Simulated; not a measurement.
# The vacancy V_Cd in CdS (F-43m) at charge +1

How does the lattice of CdS (F-43m) respond to V_Cd at charge +1, and which states lie at the filling edge? The model is a cell of 24 host atoms with 1 Cd taken out.

Main program and level: unnamed code; plane-wave PAW DFT, r2SCAN; relaxation and single points of a defect supercell at fixed charge in a uniform background.

## (1) The structure

The cell holds 23 atoms: 11 Cd and 12 S. Its edges and angles: a = 8.314 Å, b = 8.314 Å, c = 12.471 Å, α = 60.0°, β = 60.0°, γ = 60.0°. It derives from CdS (space group F-43m). Nearest the centre at fractional (0.500, 0.500, 0.667): S6 at 2.55 Å, S10 at 2.55 Å, S16 at 2.55 Å, S4 at 2.55 Å, Cd5 at 4.16 Å, Cd13 at 4.16 Å, Cd7 at 4.16 Å, Cd17 at 4.16 Å. The cell carries charge +1.

Structure file:

```xyz
23
Lattice="0.0000 5.8787 5.8787 5.8787 0.0000 5.8787 8.8180 8.8180 0.0000" Properties=species:S:1:pos:R:3 pbc="T T T"
Cd    0.0000    0.0000    0.0000
S     4.4090    4.4090    4.4090
Cd    2.9393    2.9393    0.0000
S     7.3484    7.3484    4.4090
Cd    5.8787    5.8787    0.0000
S    10.2877   10.2877    4.4090
Cd    2.9393    0.0000    2.9393
S     7.3484    4.4090    7.3484
Cd    5.8787    2.9393    2.9393
S    10.2877    7.3484    7.3484
Cd    8.8180    5.8787    2.9393
S    13.2270   10.2877    7.3484
Cd    0.0000    2.9393    2.9393
S     4.4090    7.3484    7.3484
Cd    2.9393    5.8787    2.9393
S     7.3484   10.2877    7.3484
Cd    5.8787    8.8180    2.9393
S    10.2877   13.2270    7.3484
Cd    2.9393    2.9393    5.8787
S     7.3484    7.3484   10.2877
Cd    5.8787    5.8787    5.8787
S    10.2877   10.2877   10.2877
S    13.2270   13.2270   10.2877
```

The host's dielectric constants go in as inputs: 6.49 for the electrons alone, 10.34 with the ions, computed on the host (DFPT, PBEsol, on the r2SCAN cell), and a cell off the functional's own equilibrium shifts the ionic part.

The cell's shortest repeat is 8.3 Å.

Spin is on, and the cell's moment is fixed at 1 μB.

## (2) Geometry, r2SCAN

Random displacements of about 0.05 Å break the site symmetry at the start, so that the relaxation can reach a distorted minimum if there is one. Forces are taken on a 2×2×2 shifted mesh. The cell holds 1 electron fewer than the neutral one, with a uniform background that keeps it neutral on the whole. The electron count is odd, so at least one spin is unpaired; this run locks the moment at 1 μB.

qp1_M1.relax/input.yaml reads:

```yaml
crystal:
  lattice:
    - [0.0, 2.93934313, 2.93934313]
    - [2.93934313, 0.0, 2.93934313]
    - [2.93934313, 2.93934313, 0.0]
  atoms:
    - { symbol: Cd, position: [0.0, 0.0, 0.0] }
    - { symbol: S, position: [0.75, 0.75, 0.75] }
  supercell: [2, 2, 3]
  defects: [{ vacancy: 22 }]
total_charge: 1
basis:
  ecutwfc: 500
  xc_grid: 2
hamiltonian:
  xc: r2scan
  pseudopotentials: { kind: paw, paw: { folder: soft_1 } }
kpoints:
  mp_grid: { grid: [2, 2, 2], shift: [0.5, 0.5, 0.5] }
magnetization:
  spin_polarized: true
  initial_magnetization: 1
  spin_locking: { lock_magnetization: hard }
scf:
  occupations: { method: fixed }
  max_iter: 100
output:
  forces: true
  charged_corrections: { epsilon: 6.49, static_epsilon: 10.34 }
relax:
  f_tol: 0.02
  max_steps: 80
  random_displacement: { amplitude: 0.05, seed: 6614 }
checkpoint:
  write: "../qp1_M1.relax.run"
  compress: false
  write_wavefunctions: true
  write_every: 100000
```

Started as:

```
$ dft run input.yaml --threads 4 --pin off --max-ram 7536MiB --backend cpu --events-out ev --progress --plain --runs-dir out
```

Numbers of over 12 decimals in the logs are rounded to 6 here.

The program printed:

```text
[... repeated set-up lines and file paths are left out, and long positions are rounded to six places ...]
Warning: This run holds its total moment fixed (magnetization.spin_locking.lock_magnetization: hard) and mixes its density by anderson or broyden (scf.mixing.algorithm, typed or taken by auto). [...]
Engine: dft, x86_64-unknown-linux-gnu
Pseudopotentials: kind: paw
Pseudopotential: Cd, paw, valence charge 20, recommended cutoff 500 eV (meta_gga), soft_1/Cd.paw
Pseudopotential: S, paw, valence charge 6, recommended cutoff 500 eV (meta_gga), soft_1/S.paw
Functional definition: r2SCAN
  parameter k0 = 0.174
  parameter k1 = 0.065
  parameter a1 = 4.9479
  exchange = r2scan_x(k0 = k0, k1 = k1, a1 = a1)
  correlation = r2scan_c
Crystal: 23 atoms, lattice volume = 609.484 Å³
Basis set: ecut = 500 eV, 15465 PW (Γ), exchange–correlation on 128×128×192 points (8 copies of the dense FFT grid, shifted against one another)
Bands: 176, of which v1, the nominal top of the filled ones, is band 146 counted from 1 (145 counted from 0)
Symmetry: 1 space group operations
k-points: 4 of 8 (time reversal used)
Non-local potential: Cd, projectors of the file, l = 0: 3, l = 1: 2, l = 2: 2, l = 3: 1
Non-local potential: S, projectors of the file, l = 0: 2, l = 1: 2, l = 2: 1
PAW form: soft (Blöchl's): semilocal exchange-correlation on the pseudo side does not see the compensation charge
PAW frozen core: Cd, regenerated for the run's functional (the file was generated under x = pbe(κ = 0.804, μ = 0.219515), c = pbe(β = 0.066725))
PAW frozen core: S, regenerated for the run's functional (the file was generated under x = pbe(κ = 0.804, μ = 0.219515), c = pbe(β = 0.066725))
PAW one-centre angular grid: Cd, 590 points (default); XC on 160 Gauss nodes
PAW one-centre angular grid: S, 302 points (default); XC on 160 Gauss nodes
Initial density: superposition of atomic densities (chi_scale 0.1, normalization cell, long waves kept (reshape's long-wave potential 0.18 eV rms))
Starting moments: Σ|m| = 1 μB on 23 of 23 sites
Initial wavefunctions: pseudopotential atomic-orbital guess
Functional: x = r2scan, c = r2scan; τ floored in thin density (d = 2e-4 eV/Å³)
SCF iter   1: F=—  HF=-101841.941557 eV  |F-HF|=—  |Δ(HF+E_count)|=         —  Δρ=2.31e-2 (↑1.96e-2 ↓2.31e-2)  dr2=1.27e1  dr2_τ=3.75e-2  dr2_m=5.78e-2  M=1.000 μB ∫|m|=1.043 μB  β_m=1.20  ethr=3.10e-3  ⟨swp⟩=5.0  Hψ=4068  notcnv=0  defer=224
preconditioner: auto → Resta (q_TF=auto, 2.412 Å⁻¹)  ε∞=4.0  [insulator: Δε(μ)=0.008 eV  Ē_g=12.296 eV  n_scr=148 (ndim 8)  ℏωp=21.4 eV  f_vac=0.098  ε∞_Penn≈4.0]
spin=Collinear: Resta preconditioning applied to the charge; magnetization (m = ρ↑ − ρ↓) channel mixes plain (no charge-response kernel on spin).
SCF iter   2: F=—  HF=-101840.420571 eV  |F-HF|=—  |Δ(HF+E_count)|=    1.52e0  Δρ=1.32e-2 (↑1.31e-2 ↓1.32e-2)  dr2=5.37e0  dr2_τ=7.34e-2  dr2_m=9.13e-3  M=1.000 μB ∫|m|=1.349 μB  β_m=1.20  ethr=3.10e-3  ⟨swp⟩=3.2  Hψ=2242  notcnv=0  defer=228  κ⁻¹=1.0e0(r=1)
SCF iter   3: F=—  HF=-101840.184669 eV  |F-HF|=—  |Δ(HF+E_count)|=   2.36e-1  Δρ=9.02e-3 (↑8.59e-3 ↓9.02e-3)  dr2=1.76e0  dr2_τ=3.19e-2  dr2_m=1.15e-2  M=1.000 μB ∫|m|=1.694 μB  β_m=1.20  ethr=1.84e-3  ⟨swp⟩=2.0  Hψ=1233  notcnv=0  defer=228  κ⁻¹=1.6e-1(r=2)
SCF iter   4: F=—  HF=-101840.257980 eV  |F-HF|=—  |Δ(HF+E_count)|=   7.33e-2  Δρ=5.53e-3 (↑4.67e-3 ↓5.53e-3)  dr2=7.68e-1  dr2_τ=5.76e-3  dr2_m=9.03e-3  M=1.000 μB ∫|m|=2.238 μB  β_m=1.20  ethr=6.04e-4  ⟨swp⟩=3.0  Hψ=2342  notcnv=0  defer=228  κ⁻¹=1.3e-2(r=3)
SCF iter   5: F=—  HF=-101840.295481 eV  |F-HF|=—  |Δ(HF+E_count)|=   3.75e-2  Δρ=3.75e-3 (↑3.03e-3 ↓3.75e-3)  dr2=3.61e-1  dr2_τ=2.08e-3  dr2_m=5.96e-3  M=1.000 μB ∫|m|=2.383 μB  β_m=1.20  ethr=2.64e-4  ⟨swp⟩=2.0  Hψ=1960  notcnv=0  defer=228  κ⁻¹=7.7e-3(r=4)
SCF iter   6: F=—  HF=-101840.338624 eV  |F-HF|=—  |Δ(HF+E_count)|=   4.31e-2  Δρ=2.45e-3 (↑2.45e-3 ↓2.06e-3)  dr2=1.32e-1  dr2_τ=8.08e-4  dr2_m=1.03e-2  M=1.000 μB ∫|m|=2.599 μB  β_m=1.20  ethr=1.24e-4  ⟨swp⟩=2.8  Hψ=2014  notcnv=0  defer=228  κ⁻¹=8.2e-4(r=5)
SCF iter   7: F=—  HF=-101840.368895 eV  |F-HF|=—  |Δ(HF+E_count)|=   3.03e-2  Δρ=1.60e-3 (↑1.60e-3 ↓1.51e-3)  dr2=6.66e-2  dr2_τ=3.70e-4  dr2_m=3.55e-3  M=1.000 μB ∫|m|=2.718 μB  β_m=1.20  ethr=4.52e-5  ⟨swp⟩=3.0  Hψ=2757  notcnv=0  defer=228  κ⁻¹=3.8e-4(r=6)
SCF iter   8: F=—  HF=-101840.394874 eV  |F-HF|=—  |Δ(HF+E_count)|=   2.60e-2  Δρ=2.89e-3 (↑2.89e-3 ↓8.26e-4)  dr2=1.83e-1  dr2_τ=6.29e-4  dr2_m=8.85e-3  M=1.000 μB ∫|m|=2.959 μB  β_m=1.20  ethr=2.29e-5  ⟨swp⟩=3.4  Hψ=3017  notcnv=0  defer=228  κ⁻¹=3.3e-4(r=7)
SCF iter   9: F=—  HF=-101840.396204 eV  |F-HF|=—  |Δ(HF+E_count)|=   1.33e-3  Δρ=2.66e-3 (↑2.66e-3 ↓8.53e-4)  dr2=1.64e-1  dr2_τ=5.36e-4  dr2_m=6.93e-3  M=1.000 μB ∫|m|=2.967 μB  β_m=1.20  ethr=2.29e-5  ⟨swp⟩=1.5  Hψ=1487  notcnv=0  defer=228  κ⁻¹=2.3e-5(r=8)
SCF iter  10: F=—  HF=-101840.387733 eV  |F-HF|=—  |Δ(HF+E_count)|=   8.47e-3  Δρ=1.52e-3 (↑1.52e-3 ↓9.31e-4)  dr2=6.91e-2  dr2_τ=2.06e-4  dr2_m=2.21e-3  M=1.000 μB ∫|m|=2.939 μB  β_m=1.20  ethr=2.29e-5  ⟨swp⟩=2.5  Hψ=1998  notcnv=0  defer=228  κ⁻¹=4.8e-5(r=8)
SCF iter  11: F=—  HF=-101840.386199 eV  |F-HF|=—  |Δ(HF+E_count)|=   1.53e-3  Δρ=1.30e-3 (↑1.30e-3 ↓6.70e-4)  dr2=4.95e-2  dr2_τ=1.40e-4  dr2_m=1.43e-3  M=1.000 μB ∫|m|=2.887 μB  β_m=1.20  ethr=2.29e-5  ⟨swp⟩=2.0  Hψ=1990  notcnv=0  defer=228  κ⁻¹=1.7e-4(r=8)
SCF iter  12: F=—  HF=-101840.383896 eV  |F-HF|=—  |Δ(HF+E_count)|=   2.30e-3  Δρ=9.51e-4 (↑9.51e-4 ↓4.26e-4)  dr2=2.74e-2  dr2_τ=1.06e-4  dr2_m=9.93e-4  M=1.000 μB ∫|m|=2.885 μB  β_m=1.20  ethr=1.70e-5  ⟨swp⟩=2.0  Hψ=2002  notcnv=0  defer=228  κ⁻¹=1.4e-4(r=8)
SCF iter  13: F=—  HF=-101840.381362 eV  |F-HF|=—  |Δ(HF+E_count)|=   2.53e-3  Δρ=3.46e-4 (↑2.49e-4 ↓3.46e-4)  dr2=3.35e-3  dr2_τ=1.82e-5  dr2_m=1.68e-4  M=1.000 μB ∫|m|=2.890 μB  β_m=1.20  ethr=9.43e-6  ⟨swp⟩=2.5  Hψ=2043  notcnv=0  defer=228  κ⁻¹=1.7e-4(r=8)
SCF iter  14: F=—  HF=-101840.381249 eV  |F-HF|=—  |Δ(HF+E_count)|=   1.13e-4  Δρ=2.84e-4 (↑2.84e-4 ↓2.31e-4)  dr2=1.82e-3  dr2_τ=1.05e-5  dr2_m=1.16e-4  M=1.000 μB ∫|m|=2.902 μB  β_m=1.20  ethr=1.15e-6  ⟨swp⟩=2.0  Hψ=2244  notcnv=0  defer=228  κ⁻¹=2.8e-4(r=8)
SCF iter  15: F=—  HF=-101840.381400 eV  |F-HF|=—  |Δ(HF+E_count)|=   1.51e-4  Δρ=1.35e-4 (↑1.35e-4 ↓1.23e-4)  dr2=3.97e-4  dr2_τ=2.64e-6  dr2_m=2.42e-5  M=1.000 μB ∫|m|=2.903 μB  β_m=1.20  ethr=6.27e-7  ⟨swp⟩=2.0  Hψ=2035  notcnv=0  defer=228  κ⁻¹=2.1e-4(r=8)
[...]
SCF iter   9: F=—  HF=-101840.672314 eV  |F-HF|=—  |Δ(HF+E_count)|=   3.60e-7  Δρ=3.72e-6 (↑3.49e-6 ↓3.72e-6)  dr2=2.64e-7  dr2_τ=2.30e-9  dr2_m=3.82e-9  M=1.000 μB ∫|m|=3.105 μB  β_m=1.20  ethr=4.48e-10  ⟨swp⟩=2.0  Hψ=2024  notcnv=0  defer=196  κ⁻¹=5.6e-6(r=8)
SCF iter  10: F=—  HF=-101840.672314 eV  |F-HF|=—  |Δ(HF+E_count)|=   1.14e-7  Δρ=2.24e-6 (↑2.02e-6 ↓2.24e-6)  dr2=7.46e-8  dr2_τ=8.57e-10  dr2_m=1.75e-9  M=1.000 μB ∫|m|=3.105 μB  β_m=1.20  ethr=3.44e-11  ⟨swp⟩=4.0  Hψ=4432  notcnv=0  κ⁻¹=7.1e-5(r=8)
SCF iter  11: F=-101840.672314 eV  HF=-101840.672314 eV  |F-HF|=1.51e-8  |Δ(HF+E_count)|=   3.71e-8  Δρ=1.43e-6 (↑1.43e-6 ↓1.41e-6)  dr2=3.62e-8  dr2_τ=3.98e-10  dr2_m=5.18e-10  M=1.000 μB ∫|m|=3.105 μB  ethr=2.56e-11  ⟨swp⟩=3.0  Hψ=3416  notcnv=0
SCF 5 converged in 11 iterations: F = -101840.672314 eV  dr2 = 3.62e-8
relax step   5: F+E_penalty+E_count = -101840.67231421 eV  Δ(F+E_penalty+E_count) = -7.226e-4 eV  max|allowed force component| = 1.485e-2 eV/Å  Δτ_max = 0.0150 Å  (11 SCF iters, accepted)
NSCF: frozen V_eff on 4 k-points
the band table was solved once a step of the walk had ended and its energy, with any forces and stress, was formed, with the checks that follow a solve (6792 applications of the Hamiltonian). They found nothing against the state; [...]
iter 1 solved again at ethr=1.25e-11 eV; its pass at ethr=3.10e-3 eV (dr2=3.62e-8 eV) is discarded
SCF iter   1: F=—  HF=-101840.672314 eV  |F-HF|=—  |Δ(HF+E_count)|=         —  Δρ=1.43e-6 (↑1.43e-6 ↓1.41e-6)  dr2=3.61e-8  dr2_τ=3.97e-10  dr2_m=5.23e-10  M=1.000 μB ∫|m|=3.105 μB  β_m=1.20  ethr=1.25e-11  ⟨swp⟩=1.0  Hψ=3928  notcnv=0
SCF iter   2: F=-101840.672314 eV  HF=-101840.672314 eV  |F-HF|=1.13e-8  |Δ(HF+E_count)|=   1.00e-8  Δρ=1.05e-6 (↑1.05e-6 ↓1.02e-6)  dr2=2.07e-8  dr2_τ=1.99e-10  dr2_m=1.31e-10  M=1.000 μB ∫|m|=3.105 μB  ethr=1.24e-11  ⟨swp⟩=3.1  Hψ=3369  notcnv=0
SCF 6 converged in 2 iterations: F = -101840.672314 eV  dr2 = 2.07e-8
NSCF: frozen V_eff on 4 k-points
the band table was solved once a step of the walk had ended and its energy, with any forces and stress, was formed, with the checks that follow a solve (4889 applications of the Hamiltonian). They found nothing against the state; [...]
SCF converged after 2 iterations
Stability not checked: this state was not tested for a lower state beside it, because the mixer in use, unlike msr1, does not test its closes by its own steps (another_mixer; see scf.mixing.algorithm and scf.lower_state_search)
Magnetization: 1.0000 μB (146.0000 up, 145.0000 down)
Absolute magnetization: 3.1088 μB (∫|ρ↑−ρ↓|, with the PAW one-centre terms)
Spin contamination: 0.9682 ħ² per cell (⟨S²⟩ above its minimum at these occupations)
Per-site moments (μB) at R_I (Å): [(-0.000782947, 1.045924), (-0.034089, 1.044344), (-0.000517753, 1.043751), [... 20 left out ...]
Free energy (F): -101840.672314 eV
Harris-Foulkes:  -101840.672314 eV  (|F-HF|=1.13e-8)
Internal energy: -101840.672314 eV  (E = F + TS)
E sigma→0 (E₀):  -101840.672314 eV
Fermi energy:    5.450293 (↑ 5.398825, ↓ 5.450293) eV
--- Per-component energies (eV) ---
  E_band       = -6152.601468
  E_kinetic    = 6091.437187
  E_local      = -47957.746973  (includes V_loc(G=0)·N_el)
  E_nonlocal   = 1745.673279
  E_hartree    = 21838.041244
  E_xc         = -2627.874769
  E_vxc        = -3432.256722  (∫ρ·V_xc dr)
  E_paw        = -52741.666166  (= ΣΔE_a)
  E_vpaw       = -6489.767224  (= ΣTr[D̂ρ^β])
  E_aug_tail   = 0.000150  (compensation charges beyond the density's cutoff)
  E_vtau       = 213.976863  (kinetic-family band-sum trace: ∫τ·v_τ [+ j·A + Jᵃ·Aᵃ] dr)
  E_ewald      = -28181.006654
  E_core_change = -7.529613  (= ΣΔE_core)
  E_smearing   = -0.000000  (= −TS)
  E_closure    = 0.000000  (closes the sum)
  E_deformation_potential = 11.823036  (in the stress; not in F)
  Σ components = -101840.672314   (vs F -101840.672314, Δ=0.00e0)
--- Forces (eV/Å), atoms counted from 1 ---
  atom   1  Cd    -0.00181680    -0.00090640    -0.00044674
  atom   2  S     -0.00033195     0.00206494    -0.00755011
  atom   3  Cd     0.00144462     0.00022835    -0.00062405
  atom   4  S     -0.00281428    -0.00121457    -0.00344297
  atom   5  Cd     0.00617231     0.00304324    -0.00165227
  atom   6  S     -0.00353281    -0.00605151    -0.00405979
  atom   7  Cd     0.00255048     0.01424220     0.00257555
  atom   8  S     -0.00294621    -0.00374985    -0.00101283
  atom   9  Cd     0.00459792     0.00666089    -0.00245270
  atom  10  S     -0.00699820    -0.00209401     0.00171813
  atom  11  Cd    -0.00037325     0.00343614     0.00822100
  atom  12  S     -0.00358859    -0.00350825    -0.00370613
  atom  13  Cd     0.01482888     0.00012077     0.00000544
  atom  14  S     -0.00394222    -0.00111820    -0.00238514
  atom  15  Cd     0.00550380     0.00248465    -0.00058350
  atom  16  S     -0.00722377    -0.01014013     0.00197780
  atom  17  Cd     0.00675969     0.00057230     0.00520140
  atom  18  S     -0.00083695    -0.00047517    -0.00447221
  atom  19  Cd     0.00011442    -0.00100070     0.00670241
  atom  20  S      0.00370381     0.00327682    -0.00220899
  atom  21  Cd    -0.00052999    -0.00115547     0.00098434
  atom  22  S     -0.00511579    -0.00478220     0.00092267
  atom  23  S     -0.00566664     0.00000043     0.00708891
  max |Σ_I F_I| component: 8.00e-4 eV/Å
--- Charged-cell corrections in eV (Makov–Payne, q = +1.000 e, ε = 10.340) ---
  F (periodic)     = -101840.672314  (uncorrected; the corrections below are reported, never added to it)
  E_corr1          = +0.228901  (monopole, q²α_M/2εL)
  F Makov-Payne    = -101840.443413  (F + E_corr1; no measured alignment; for a localised charge, not one spread in a band: unchecked)
  no potential alignment in this run, which stands beside a crystal: run the host's input off dft write-host-input, and read the two finished runs by dft place-levels (neither reads a slab, a wire or a sheet, whose cell leaves a vacuum)
--- Band table (eV; the first three rows and the last of 8) ---
  k-point 0 ↑: bands = ["-98.4721", "-98.4720", "-98.4583", "-98.4331", [... 168 left out ...] "13.0608", "13.2293", "13.3662", "13.3902"]
  k-point 1 ↑: bands = ["-98.4722", "-98.4720", "-98.4583", "-98.4331", [... 168 left out ...] "13.1370", "13.2158", "13.3282", "13.3295"]
  [... further k-points left out ...]
--- Relaxed structure (5 steps of the walk, 5 accepted, 0 SCFs on fresh bases) ---
  F+E_penalty+E_count = -101840.67231421 eV   max|allowed force component| = 1.485e-2 eV/Å
  atoms:
    - { symbol: Cd, position: [-0.001142, -0.001016, 0.002666] }
    - { symbol: S, position: [0.377337, 0.377714, 0.241429] }
    - { symbol: Cd, position: [-0.000111, 6.038020695203307e-5, 0.332256] }
    - { symbol: S, position: [0.364994, 0.365208, 0.574930] }
    - { symbol: Cd, position: [-0.007343, -0.007390, 0.674242] }
    - { symbol: S, position: [0.368270, 0.368321, 0.931891] }
    - { symbol: Cd, position: [-0.004690, 0.501774, 0.002071] }
    - { symbol: S, position: [0.373956, 0.874815, 0.251450] }
    - { symbol: Cd, position: [0.002757, 0.501071, 0.330429] }
    - { symbol: S, position: [0.362722, 0.908335, 0.578400] }
    - { symbol: Cd, position: [-0.005169, 0.506481, 0.671646] }
    - { symbol: S, position: [0.373397, 0.878386, 0.918052] }
    - { symbol: Cd, position: [0.501730, -0.004622, 0.002123] }
    - { symbol: S, position: [0.874605, 0.374176, 0.251409] }
    - { symbol: Cd, position: [0.500891, 0.003110, 0.330344] }
    - { symbol: S, position: [0.908051, 0.362815, 0.578548] }
    - { symbol: Cd, position: [0.506461, -0.004983, 0.671532] }
    - { symbol: S, position: [0.878128, 0.373523, 0.918082] }
    - { symbol: Cd, position: [0.507690, 0.507946, -0.007069] }
    - { symbol: S, position: [0.873807, 0.874000, 0.251861] }
    - { symbol: Cd, position: [0.500852, 0.501044, 0.326382] }
    - { symbol: S, position: [0.876496, 0.876562, 0.582558] }
    - { symbol: S, position: [0.873586, 0.873754, 0.920648] }
```

It took 3.9 min on 4 threads of AMD EPYC 9B14 (Zen 4), shared host; peak memory 3.7 GiB; 15 min of CPU time.

Relaxation path:

```
step  energy less that of the first step (eV)  largest force component (eV/Å)
   1                                   0.0000                          0.6452
   2                                  -0.2549                          0.1732
   3                                  -0.2822                          0.0679
   4                                  -0.2900                          0.0264
   5                                  -0.2907                          0.0149
```

The atoms that moved most (Å, from the sites as typed, ahead of the random displacement, the mean shift of all atoms taken out):

```
atom      dx      dy      dz  length
  S4  -0.135  -0.136  -0.121   0.227
 S10   0.149  -0.119   0.119   0.224
 S16  -0.118   0.149   0.118   0.224
  S6   0.091   0.092  -0.084   0.154
 Cd5   0.020   0.021  -0.091   0.096
  S2  -0.063  -0.065   0.025   0.094
Cd19  -0.019  -0.020   0.087   0.092
Cd21  -0.059  -0.059   0.006   0.084
```

Final coordinates:

```xyz
23
Lattice="0.0000 5.8787 5.8787 5.8787 0.0000 5.8787 8.8180 8.8180 0.0000" Properties=species:S:1:pos:R:3 pbc="T T T"
Cd    0.0175    0.0168   -0.0127
S     4.3494    4.3472    4.4387
Cd    2.9302    2.9292   -0.0003
S     7.2167    7.2154    4.2926
Cd    5.9020    5.9023   -0.0866
S    10.3827   10.3824    4.3302
Cd    2.9680   -0.0093    2.9222
S     7.3601    4.4157    7.3411
Cd    5.8594    2.9299    2.9618
S    10.4402    7.2327    7.4721
Cd    8.9000    5.8922    2.9471
S    13.2592   10.2905    7.3588
Cd   -0.0085    2.9682    2.9223
S     4.4166    7.3585    7.3412
Cd    2.9313    5.8576    2.9629
S     7.2345   10.4398    7.4710
Cd    5.8923    8.8989    2.9480
S    10.2915   13.2579    7.3581
Cd    2.9237    2.9222    5.9706
S     7.3589    7.3578   10.2748
Cd    5.8235    5.8224    5.8898
S    10.2900   10.2897   10.3057
S    13.2548   13.2538   10.2721
```

The largest force component ends at 0.0149 eV/Å, within the tolerance of 0.02 eV/Å. The energy fell by 0.29 eV, counted from the randomly displaced start.

Neighbours of the ideal centre at the end:

```
atom  distance (Å)
  S6         2.701
  S4         2.766
 S16         2.770
 S10         2.772
Cd19         4.135
Cd17         4.142
Cd11         4.143
 Cd5         4.158
 Cd9         4.186
Cd15         4.188
 Cd7         4.189
Cd13         4.189
```

[end of part 1 of 2]

[Logs are printed without paths, hosts, clocks, repeated set-up lines and the standing remarks that a program may print on its own settings, such as how far it seeks lower states.]

[Hosts, paths, dates, database ids (printed as entryN), source tags and the programs' standing remarks are cut or masked in the printed files.]

[A defect's name tells the site on which it was built; relaxed atoms can leave that site.]

[For some hosts the program warned that the k-mesh of the response run may be too coarse for force constants and the static dielectric constant; such warnings are not shown here.]
